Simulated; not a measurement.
# Charge state −2 of V_Al-V_N in AlN (F-43m), part 2 of 2

One charge state (−2) of a complex in AlN (F-43m), run in a cell of 54 host atoms with 1 Al and 1 N taken out.

Plane-wave PAW DFT, r2SCAN; relaxation and single points of a defect supercell at fixed charge in a uniform background.

So far: Set-up; Relaxation, r2SCAN.

### 3. Levels and charges at this geometry

Level of this step: plane-wave PAW DFT, r2SCAN; single point of a charged defect supercell on the structure relaxed with r2SCAN; PAW set soft_1.

Defect states can disperse in a cell of this size, so the energy is taken again at a 2×2×2 shifted mesh, on the relaxed structure. This run also reports how far each state near the gap is spread.

The sampling is now a 2×2×2 shifted mesh.

File qm2.point/input.yaml:

```yaml
crystal:
  checkpoint: "../qm2.relax.run"
  host: checkpoint
total_charge: -2
basis:
  ecutwfc: 500
  xc_grid: 2
hamiltonian:
  xc: r2scan
  pseudopotentials: { kind: paw, paw: { folder: soft_1 } }
kpoints:
  mp_grid: { grid: [2, 2, 2], shift: [0.5, 0.5, 0.5] }
scf:
  occupations: { method: fermi_dirac, width: 0.01 }
  max_iter: 80
output:
  forces: true
  eigenvalues: true
  charged_corrections:
    epsilon: 4.64
    static_epsilon: 8.51
    defect_position: [0.375, 0.541667, 0.708333]
  eigenstates: { localisation: true }
  populations: true
checkpoint:
  read: "../qm2.relax.run"
  write: "../qm2.point.run"
  compress: false
  write_wavefunctions: false
  write_every: 100000
```

Launch:

```console
dft run input.yaml --threads 4 --pin off --max-ram 7536MiB --backend cpu --events-out ev --progress --plain --runs-dir out
```

Numbers of over 12 decimals in the logs are rounded to 6 here.

What it wrote:

```text
[...]
crystal.checkpoint: the structure is that of <dir>, a `relax` run, at its step 6: its result, under r2scan at a charge of -2 e; 52 atoms read, 0 with a starting moment; crystal.structure_sha256 for this input is
[...]
Crystal: 52 atoms, lattice volume = 563.102 Å³
Basis set: ecut = 500 eV, 14331 PW (Γ), exchange–correlation on 144×144×144 points (8 copies of the dense FFT grid, shifted against one another)
Bands: 157, of which v1, the nominal top of the filled ones, is band 105 counted from 1 (104 counted from 0)
Symmetry: 1 space group operations
[...]
k-points: 4 of 8 (time reversal used)
[...]
SCF iter   7: F=-24115.658544 eV  HF=-24115.658544 eV  |F-HF|=3.87e-8  |Δ(HF+E_count)|=   9.46e-8  Δρ=3.71e-6  dr2=7.83e-8  dr2_τ=1.08e-8  ethr=4.76e-11  ⟨swp⟩=11.5  Hψ=2909  notcnv=0
SCF 1 converged in 7 iterations: F = -24115.658544 eV  dr2 = 7.83e-8
[...]
SCF converged after 7 iterations
Free energy (F): -24115.658544 eV
[...]
Internal energy: -24115.658544 eV  (E = F + TS)
E sigma→0 (E₀):  -24115.658544 eV
Fermi energy:    9.172711 eV
[...]
--- Forces (eV/Å), atoms counted from 1 ---
  atom   1  Al     0.03144517     0.05253413     0.03945115
  atom   2  N     -0.03891003    -0.05204978    -0.03584413
  [... 10 atoms left out ...]
  atom  13  Al     0.01283332     0.01426035     0.03807994
  [... 3 atoms left out ...]
  atom  17  Al     0.08112224     0.04246283     0.06614167
  atom  18  N     -0.11522881     0.02547767     0.01182618
  [... 6 atoms left out ...]
  atom  25  Al    -0.08995078     0.02423764     0.01095972
  [... 3 atoms left out ...]
  atom  29  Al    -0.01140074     0.11396244    -0.01097642
  [... 2 atoms left out ...]
  atom  32  Al     0.07262787     0.04608632     0.07073219
  atom  33  N      0.01172271     0.03026661    -0.10683065
  atom  34  N     -0.15655979    -0.11840033    -0.15191284
  [... 10 atoms left out ...]
  atom  45  Al     0.01065914     0.02481820    -0.09292149
  [... 3 atoms left out ...]
  atom  49  Al     0.04113437     0.01438994     0.01129622
  [... 3 atoms left out ...]
  max |Σ_I F_I| component: 1.65e-2 eV/Å
--- Charged-cell corrections in eV (Makov–Payne, q = -2.000 e, ε = 4.640 of the electrons, 8.510 with the ions) ---
[...]
E_corr1          = +2.170906  (monopole, q²α_M/2εL)
  F Makov-Payne    = n/a  (the rows are of the electrons' constant alone; dft place-levels tells what screens the charge)
[...]
--- Band table (eV) ---
[...]
[... further k-points left out ...]
--- Löwdin populations: 52 sites ---
  site symbol       q [e]
     0     Al      1.9102
     1      N      6.0602
  [... 10 atoms left out ...]
    12     Al      1.9213
  [... 3 atoms left out ...]
    16     Al      1.9205
    17      N      6.1003
  [... 6 atoms left out ...]
    24     Al      2.1503
  [... 3 atoms left out ...]
    28     Al      2.1480
  [... 2 atoms left out ...]
    31     Al      1.9206
    32      N      6.1002
    33      N      6.1048
  [... 10 atoms left out ...]
    44     Al      2.1502
  [... 3 atoms left out ...]
    48     Al      1.9214
  [... 3 atoms left out ...]
  spilling = 0.008554 (of n_electrons = 210.000000)
```

Run time: 41 s. Hardware: 4 threads of Arm Neoverse V1, shared host; peak memory 2.4 GiB.

Under r2SCAN at a 2×2×2 shifted mesh the largest force component on this structure is 0.16 eV/Å, so it isn't at rest in these settings.

From eigenstates.tsv, first k-point; energies on the run's zero. The participation number counts the atoms that a state is spread over, of 52; bands count from 0.

```
spin  band  energy (eV)  occupation  participation  largest share on  share
both    99        6.118        2.00           15.4               N34   0.20
both   100        6.212        2.00           11.2               N34   0.24
both   101        6.416        2.00            7.3               N34   0.21
both   102        6.961        2.00           10.7              Al25   0.16
both   103        7.717        2.00            3.7               N34   0.49
both   104        7.867        2.00            3.8               N18   0.36
both   105       10.796        0.00           16.1              Al25   0.13
both   106       11.123        0.00           16.6              Al29   0.14
both   107       11.360        0.00           46.6               Al9   0.03
both   108       11.553        0.00           43.5              Al29   0.05
both   109       11.556        0.00           39.7              Al45   0.06
```

Under r2SCAN at the first k-point of a 2×2×2 shifted mesh, the highest filled state is spread over 4 of 52 atoms, and the lowest empty one, 2.93 eV above it, is spread over 16 of 52 atoms.

Löwdin populations of the atoms near the centre, and their excess over far atoms of the same element, which can also hold differences between inequivalent host sites (the log counts sites from 0):

```
atom  distance from the centre (Å)  electrons  excess
Al29                          2.32      2.148   0.237
Al45                          2.34      2.150   0.239
Al25                          2.34      2.150   0.239
 N33                          2.52      6.100   0.035
 N18                          2.53      6.100   0.035
 N34                          2.56      6.105   0.039
Al32                          3.19      1.921   0.009
Al17                          3.19      1.921   0.009
```

From the caveats of place-levels on the r2SCAN run of this state at a 2×2×2 shifted mesh, each cut to its opening words:

- charge −2: it parts from the run at its places by a charge that spreads by about 1.4 Å along one vector (1.3 Å or more is wide), by its potential at epsilon 4.64, taken [...]
- charge −2: its alignment with the host at atomic sites is doubtful: the mean over the far sites moves by +0.0554 eV from their farther parts to their nearer, more than [...]
- charge −2: the far atoms show a dipole or second moment of the defect's charge, for which the correction takes or leaves out 1.074 eV: further moments aren't read, and [...]
- charge −2: its displacements don't fall off away from the defect: farther atoms stand 0.016 Å off the host's places

### 4. Outcome

- charge: −2
- total moment: none, the run has no spin polarisation
- energy gained in the first finished relaxation of this state as set up: 2.83 eV, from the randomly displaced start
- largest displacement from the ideal sites: 0.18 Å
- atoms nearest to the centre: Al 2.32, Al 2.34, Al 2.34, N 2.52, N 2.53, N 2.56 Å
- highest filled state at the first k-point: spread over 4 of 52 atoms
- lowest empty state at the first k-point: 2.93 eV above it, spread over 16 of 52 atoms

At charge −2 the cell relaxes by 2.83 eV from its start (a figure that depends in part on that start) in its first finished relaxation; after the last one (r2SCAN) atoms stand up to 0.18 Å from the ideal sites; at the first k-point the highest filled state is spread over 4 of 52 atoms and the lowest empty one lies 2.93 eV above it. place-levels (r2SCAN) holds charge −2 at 0 μB (lowest) and 2 μB (2.42 eV over the lowest), and puts (−1/−2) at 2.45 eV above the valence top, with a gap of 3.92 eV. The energy fell by 2.831 eV from the randomly displaced start; against the sites as typed, N34 ends farthest off, by 0.18 Å, once the mean shift is taken out. Against a neutral run at the same places, place-levels reads the difference in charge as wide (1.37 Å where it is widest against the cell, wide from 1.31 Å); the carrier so read can be that of either run. Limits: r2SCAN makes the gap too small and tends to spread out bound carriers; force components of up to 0.16 eV/Å remain in a run at the final settings.

[Logs are printed without paths, hosts, clocks, repeated set-up lines and the standing remarks that a program may print on its own settings, such as how far it seeks lower states.]

[Hosts, paths, dates, database ids (printed as entryN), source tags and the programs' standing remarks are cut or masked in the printed files.]

[A defect's name tells the site on which it was built; relaxed atoms can leave that site.]

[For some hosts the program warned that the k-mesh of the response run may be too coarse for force constants and the static dielectric constant; such warnings are not shown here.]
